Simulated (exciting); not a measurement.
## S L₂,₃-edge absorption of CaS (Oldhamite), all-electron BSE

How far do the exchange and direct terms reshape the S L₂,₃ edge of CaS (Oldhamite)?

Method: X-ray absorption, core-level Bethe-Salpeter equation, exchange and statically screened direct term, Tamm-Dancoff, all-electron LAPW+lo LDA, in exciting sodium.

Most raw output is cut from this account.

The database entry behind the starting cell differs from later determinations by our own check (0.1 to 0.3 % short, probably kX units), so it need not match the best structure at ambient conditions.

### Step 1. Starting point

Symmetry: Fm-3m, No. 225, cubic system. Conventional cell: a = 5.686 Å, b = 5.686 Å, c = 5.686 Å, α = 90.00°, β = 90.00°, γ = 90.00°. Ca has 6 S at 2.84 Å nearest. Nearest to S lie 6 Ca at 2.84 Å. Farther neighbours and most contacts between anions are not listed.

As a file:

```cif
data_structure
_symmetry_space_group_name_H-M 'Fm-3m'
_symmetry_Int_Tables_number 225
_cell_length_a 5.6860
_cell_length_b 5.6860
_cell_length_c 5.6860
_cell_angle_alpha 90.000
_cell_angle_beta 90.000
_cell_angle_gamma 90.000
_cell_volume 183.83
loop_
_atom_site_label
_atom_site_type_symbol
_atom_site_symmetry_multiplicity
_atom_site_Wyckoff_symbol
_atom_site_fract_x
_atom_site_fract_y
_atom_site_fract_z
_atom_site_occupancy
Ca1 Ca 4 a 0.00000 0.00000 0.00000 1
S1 S 4 b 0.50000 0.00000 0.00000 1
```

Differences between curves are given as r.m.s. difference over r.m.s. height.

### Step 2. Ground state

The species files are the program's own, with muffin-tin radii set in the input.

Input file input.xml:

```
<input>
  <title>CaS</title>
  <structure speciespath="." autormt="false" epslat="1.0e-5">
    <crystal>
      <basevect>0.0000000000 5.3724913713 5.3724913713</basevect>
      <basevect>5.3724913713 0.0000000000 5.3724913713</basevect>
      <basevect>5.3724913713 5.3724913713 0.0000000000</basevect>
    </crystal>
    <species speciesfile="Ca.xml" rmt="2.464">
      <atom coord="0.0000000000 0.0000000000 0.0000000000"/>
    </species>
    <species speciesfile="S.xml" rmt="2.300">
      <atom coord="0.5000000000 0.5000000000 0.5000000000"/>
    </species>
  </structure>
  <groundstate do="fromscratch" xctype="LDA_PW" ngridk="4 4 4" rgkmax="7" gmaxvr="14" nempty="8" swidth="0.001" maxscl="100" epsengy="1e-5"/>
</input>
```

Started as:

```sh
$ OMP_NUM_THREADS=1 mpirun -n 2 exciting
```

It took 10 s on 2 MPI ranks of Arm Neoverse V1, shared host.

The warnings file holds hints only, no warning.

The mesh shows a gap of 2.14 eV. Core levels (Dirac, from the valence top):

```csv
atom,level,energy (eV)
Ca,1s1/2,-3929.5
Ca,2s1/2,-404.9
Ca,2p1/2,-328.8
Ca,2p3/2,-325.1
S,1s1/2,-2388.6
S,2s1/2,-202.6
S,2p1/2,-149.1
S,2p3/2,-147.9
```

### Step 3. A richer basis for the empty states

Each species file gets more local orbitals, built from u and its energy derivative at 0.15 Ha and u at 0.9 Ha.

input.xml is that of step 2.

Input file SPECIES.xml, added lines:

```
<lo l="L">  <!-- L = 0, 1, 2 -->
  <wf matchingOrder="0" trialEnergy="0.1500" searchE="false"/>
  <wf matchingOrder="1" trialEnergy="0.1500" searchE="false"/>
  <wf matchingOrder="0" trialEnergy="0.9000" searchE="false"/>
</lo>
```

Started as:

```sh
$ OMP_NUM_THREADS=1 mpirun -n 2 exciting
```

The job ended after 12 s (2 MPI ranks).

Against the first ground state the total energy moves by -6 meV an atom and the gap by 0.00 eV.

### Step 4. Screening, kernels and BSE for S atom 2

The absorber has 6 Ca at 2.84 Å (octahedral, site symmetry m-3m).

Changes to input.xml since step 3:

```diff
@@ -15,3 +15,19 @@
   </structure>
-  <groundstate do="fromscratch" xctype="LDA_PW" ngridk="4 4 4" rgkmax="7" gmaxvr="14" nempty="8" swidth="0.001" maxscl="100" epsengy="1e-5"/>
+  <groundstate do="skip" xctype="LDA_PW" ngridk="4 4 4" rgkmax="7" gmaxvr="14" nempty="8" swidth="0.001" maxscl="100" epsengy="1e-5"/>
+  <xs xstype="BSE" ngridk="3 3 3" ngridq="3 3 3" vkloff="0.097 0.273 0.493" rgkmax="7" nempty="27" gqmax="3" lmaxapwwf="5" lmaxemat="3" broad="0.01654" tevout="true">
+    <energywindow intv="5.069 6.733" points="452"/>
+    <screening screentype="full" nempty="45"/>
+    <BSE xas="true" xasspecies="2" xasatom="1" xasedge="L23" bsetype="singlet" nstlxas="1 23"/>
+    <qpointset>
+      <qpoint>0 0 0</qpoint>
+    </qpointset>
+    <plan>
+      <doonly task="xsgeneigvec"/>
+      <doonly task="writepmatxs"/>
+      <doonly task="scrgeneigvec"/>
+      <doonly task="scrwritepmat"/>
+      <doonly task="screen"/>
+      <doonly task="scrcoulint"/>
+    </plan>
+  </xs>
 </input>
```

Input file input.xml for the exchange start (cutoff and plan only):

```
  gqmax="2.5"
  <plan>
    <doonly task="exccoulint"/>
  </plan>
```

Input file input.xml for the last start (plan only):

```
  <plan>
    <doonly task="bse"/>
  </plan>
```

Started as:

```sh
$ OMP_NUM_THREADS=1 mpirun -n 2 exciting
$ OMP_NUM_THREADS=1 mpirun -n 2 exciting
$ OMP_NUM_THREADS=2 exciting
```

Wall time 8.2 min (2 MPI ranks).

Wall time by task: xsgeneigvec 2.4 s, writepmatxs 4.2 s, scrgeneigvec 1.6 s, scrwritepmat 1.6 s, screen 12 s, scrcoulint 58 s, exccoulint 5.8 min, bse 55 s.

The S L₂,₃ spectrum of S atom 2 (energy from the Kohn–Sham onset, core level to the lowest empty state found on the meshes used, 149.94 eV; the ground-state mesh sets it, and the shifted mesh has its lowest transition 0.23 eV above it; Im ε scaled to the maximum of the singlet run; cut below the end of the band set):

```
E (eV)  Im ε
  -2.5  0.03
  -2.0  0.03
  -1.5  0.04
  -1.0  0.06
  -0.5  0.10
   0.0  0.17
   0.5  0.25
   1.0  0.40
   1.5  0.45
   2.0  0.52
   2.5  0.51
   3.0  0.45
   3.5  0.38
   4.0  0.34
   4.5  0.32
   5.0  0.32
   5.5  0.37
   6.0  0.47
   6.5  0.57
   7.0  0.69
   7.5  0.70
   8.0  0.68
   8.5  0.68
   9.0  0.73
   9.5  0.90
  10.0  0.97
  10.5  0.94
  11.0  0.96
  11.5  0.97
  12.0  0.83
  12.5  0.79
  13.0  0.71
  13.5  0.74
  14.0  0.82
  14.5  0.77
  15.0  0.84
  15.5  0.92
  16.0  0.77
  16.5  0.67
  17.0  0.64
  17.5  0.58
  18.0  0.52
  18.5  0.58
  19.0  0.64
  19.5  0.70
  20.0  0.80
  20.5  0.75
  21.0  0.70
  21.5  0.68
```

Maxima (height): 2.1 eV (0.53), 7.3 eV (0.70), 9.9 eV (0.97), 11.2 eV (1.00), 14.0 eV (0.83), 15.4 eV (0.92) and 20.1 eV (0.80).

The Hamiltonian has 3726 rows. The lowest groups of eigenvalues and the brightest ones, on the scale above (the program counts from the shifted mesh's onset, 0.23 eV higher). Core spinors bring spin-forbidden partners, so dark means forbidden by spin or by symmetry, and the shifted mesh splits states that symmetry would keep together:

```csv
energy (eV),states within 10 meV,relative strength
-0.477,4,0.13
0.037,4,0.26
0.074,4,0.22
0.295,4,0.049
0.369,4,0.13
0.457,4,0.11
9.463,6,0.90
9.605,4,0.88
10.281,6,0.98
13.979,6,1.00
14.014,4,0.75
15.240,10,0.91
19.288,4,0.77
```

### Step 5. Independent particles

Changes to input.xml since step 4:

```diff
@@ -19,3 +19,3 @@
     <screening screentype="full" nempty="45"/>
-    <BSE xas="true" xasspecies="2" xasatom="1" xasedge="L23" bsetype="singlet" nstlxas="1 23"/>
+    <BSE xas="true" xasspecies="2" xasatom="1" xasedge="L23" bsetype="IP" nstlxas="1 23"/>
     <qpointset>
@@ -24,8 +24,3 @@
     <plan>
-      <doonly task="xsgeneigvec"/>
-      <doonly task="writepmatxs"/>
-      <doonly task="scrgeneigvec"/>
-      <doonly task="scrwritepmat"/>
-      <doonly task="screen"/>
-      <doonly task="scrcoulint"/>
+      <doonly task="bse"/>
     </plan>
```

Started as:

```sh
$ OMP_NUM_THREADS=2 exciting
```

Elapsed: 1.5 s, on 2 threads.

Maxima (height): 8.7 eV (0.41), 11.1 eV (0.72), 12.2 eV (0.89), 16.5 eV (1.01) and 21.0 eV (0.97); 1 lower ones aren't listed. Against the singlet run the r.m.s. difference is 38 %. The highest maximum lies at 16.5 eV (1.01), against 11.2 eV (1.00).

### Step 6. Exchange alone

Changes to input.xml since step 5:

```diff
@@ -19,3 +19,3 @@
     <screening screentype="full" nempty="45"/>
-    <BSE xas="true" xasspecies="2" xasatom="1" xasedge="L23" bsetype="IP" nstlxas="1 23"/>
+    <BSE xas="true" xasspecies="2" xasatom="1" xasedge="L23" bsetype="RPA" nstlxas="1 23"/>
     <qpointset>
```

Started as:

```sh
$ OMP_NUM_THREADS=2 exciting
```

It took 58 s on 2 threads.

Maxima (height): 4.2 eV (0.31), 8.7 eV (0.38), 12.2 eV (0.84), 13.2 eV (0.81) and 16.6 eV (0.99). The spectrum differs from the independent-particle run by 4 % r.m.s.

### Step 7. Coarser mesh

Changed against the first singlet run: k mesh from 3×3×3 to 2×2×2.

Changes to input.xml since step 6:

```diff
@@ -16,6 +16,6 @@
   <groundstate do="skip" xctype="LDA_PW" ngridk="4 4 4" rgkmax="7" gmaxvr="14" nempty="8" swidth="0.001" maxscl="100" epsengy="1e-5"/>
-  <xs xstype="BSE" ngridk="3 3 3" ngridq="3 3 3" vkloff="0.097 0.273 0.493" rgkmax="7" nempty="27" gqmax="3" lmaxapwwf="5" lmaxemat="3" broad="0.01654" tevout="true">
+  <xs xstype="BSE" ngridk="2 2 2" ngridq="2 2 2" vkloff="0.097 0.273 0.493" rgkmax="7" nempty="27" gqmax="3" lmaxapwwf="5" lmaxemat="3" broad="0.01654" tevout="true">
     <energywindow intv="5.069 6.733" points="452"/>
     <screening screentype="full" nempty="45"/>
-    <BSE xas="true" xasspecies="2" xasatom="1" xasedge="L23" bsetype="RPA" nstlxas="1 23"/>
+    <BSE xas="true" xasspecies="2" xasatom="1" xasedge="L23" bsetype="singlet" nstlxas="1 23"/>
     <qpointset>
@@ -24,3 +24,8 @@
     <plan>
-      <doonly task="bse"/>
+      <doonly task="xsgeneigvec"/>
+      <doonly task="writepmatxs"/>
+      <doonly task="scrgeneigvec"/>
+      <doonly task="scrwritepmat"/>
+      <doonly task="screen"/>
+      <doonly task="scrcoulint"/>
     </plan>
```

Input file input.xml for the exchange start (cutoff and plan only):

```
  gqmax="2.5"
  <plan>
    <doonly task="exccoulint"/>
  </plan>
```

Input file input.xml for the last start (plan only):

```
  <plan>
    <doonly task="bse"/>
  </plan>
```

Started as:

```sh
$ OMP_NUM_THREADS=1 mpirun -n 2 exciting
$ OMP_NUM_THREADS=1 mpirun -n 2 exciting
$ OMP_NUM_THREADS=2 exciting
```

Run time: 2.1 min. Hardware: 2 MPI ranks.

These settings are cheaper. The spectrum differs from the singlet run by 10 % r.m.s. The highest maximum lies at 10.8 eV (1.02), against 11.2 eV (1.00). The first bright state moves from -0.48 to -0.39 eV. The lowest bare transition of this run lies at 0.73 eV, against 0.23. A coarse mesh samples few band energies, and it inflates the long-range part of the attraction.

| E (eV) | first run | this run |
| --- | --- | --- |
| -2.0 | 0.03 | 0.03 |
| -1.0 | 0.06 | 0.06 |
| 0.0 | 0.17 | 0.17 |
| 1.0 | 0.40 | 0.34 |
| 2.0 | 0.52 | 0.53 |
| 3.0 | 0.45 | 0.45 |
| 4.0 | 0.34 | 0.34 |
| 5.0 | 0.32 | 0.29 |
| 6.0 | 0.47 | 0.50 |
| 7.0 | 0.69 | 0.71 |
| 8.0 | 0.68 | 0.68 |
| 9.0 | 0.73 | 0.76 |
| 10.0 | 0.97 | 0.88 |
| 11.0 | 0.96 | 0.99 |
| 12.0 | 0.83 | 0.84 |
| 13.0 | 0.71 | 0.66 |
| 14.0 | 0.82 | 0.91 |
| 15.0 | 0.84 | 1.02 |
| 16.0 | 0.77 | 0.78 |
| 17.0 | 0.64 | 0.57 |
| 18.0 | 0.52 | 0.50 |
| 19.0 | 0.64 | 0.66 |
| 20.0 | 0.80 | 0.90 |
| 21.0 | 0.70 | 0.75 |

### Step 8. The levels of theory side by side

```
  level  curve passes 0.15 (eV)  highest maximum (eV)  its height
     IP                     2.2                  16.5        1.01
    RPA                     2.3                  16.6        0.99
singlet                    -0.1                  11.2        1.00
```

```
E (eV)    IP   RPA  singlet
  -2.0  0.01  0.01     0.03
  -1.0  0.02  0.02     0.06
   0.0  0.03  0.03     0.17
   1.0  0.06  0.06     0.40
   2.0  0.13  0.12     0.52
   3.0  0.23  0.22     0.45
   4.0  0.32  0.31     0.34
   5.0  0.30  0.29     0.32
   6.0  0.25  0.24     0.47
   7.0  0.27  0.26     0.69
   8.0  0.36  0.34     0.68
   9.0  0.41  0.38     0.73
  10.0  0.44  0.41     0.97
  11.0  0.71  0.66     0.96
  12.0  0.84  0.79     0.83
  13.0  0.84  0.81     0.71
  14.0  0.70  0.68     0.82
  15.0  0.73  0.71     0.84
  16.0  0.83  0.80     0.77
  17.0  0.94  0.94     0.64
  18.0  0.85  0.86     0.52
  19.0  0.64  0.65     0.64
  20.0  0.71  0.70     0.80
  21.0  0.97  0.97     0.70
```

### Step 9. Summary of results

```json
{
 "absorber and edge": "S L₂,₃, atom 2",
 "surroundings": "6 Ca at 2.84 Å (octahedral, site symmetry m-3m)",
 "first bright state": "-0.48 eV from the Kohn–Sham onset, on this mesh",
 "highest maximum": "11.2 eV",
 "cost of the BSE run": "8.2 min on 2 MPI ranks of Arm Neoverse V1, shared host; the last task ran on as many threads"
}
```

**Reading.** Is a core exciton bound? Undecided on this mesh: the first bright state (over 5 % of the brightest) lies at -0.48 eV from the Kohn–Sham onset and at -0.71 eV from the lowest bare transition of its own mesh. Exchange alone changes the independent-particle spectrum by 4 % r.m.s. With 27 k points the binding energies are rough, and fine structure above the first lines is partly noise of the mesh. Exchange and the short-range direct term aren't converged in the kernel cutoff. The zero comes from the unshifted 4×4×4 ground-state mesh; it is exact only where the band minimum lies on that mesh. The conduction states carry no spin here, so the exchange coupling to the spinor core hole is only partly held. The Kohn–Sham onset, 150 eV, is no photon energy (tabulated edge of the element: 162.5 eV): the scale needs a rigid shift. No quasiparticle correction widens the gap or stretches the bands. Vibrations and energy-dependent lifetimes are left out. The structure is a published determination, not relaxed.

[Logs are printed without paths, hosts, clocks, repeated set-up lines and the standing remarks that a program may print on its own settings, such as how far it seeks lower states.]

[Hosts, paths, dates, database ids (printed as entryN), source tags and the programs' standing remarks are cut or masked in the printed files.]
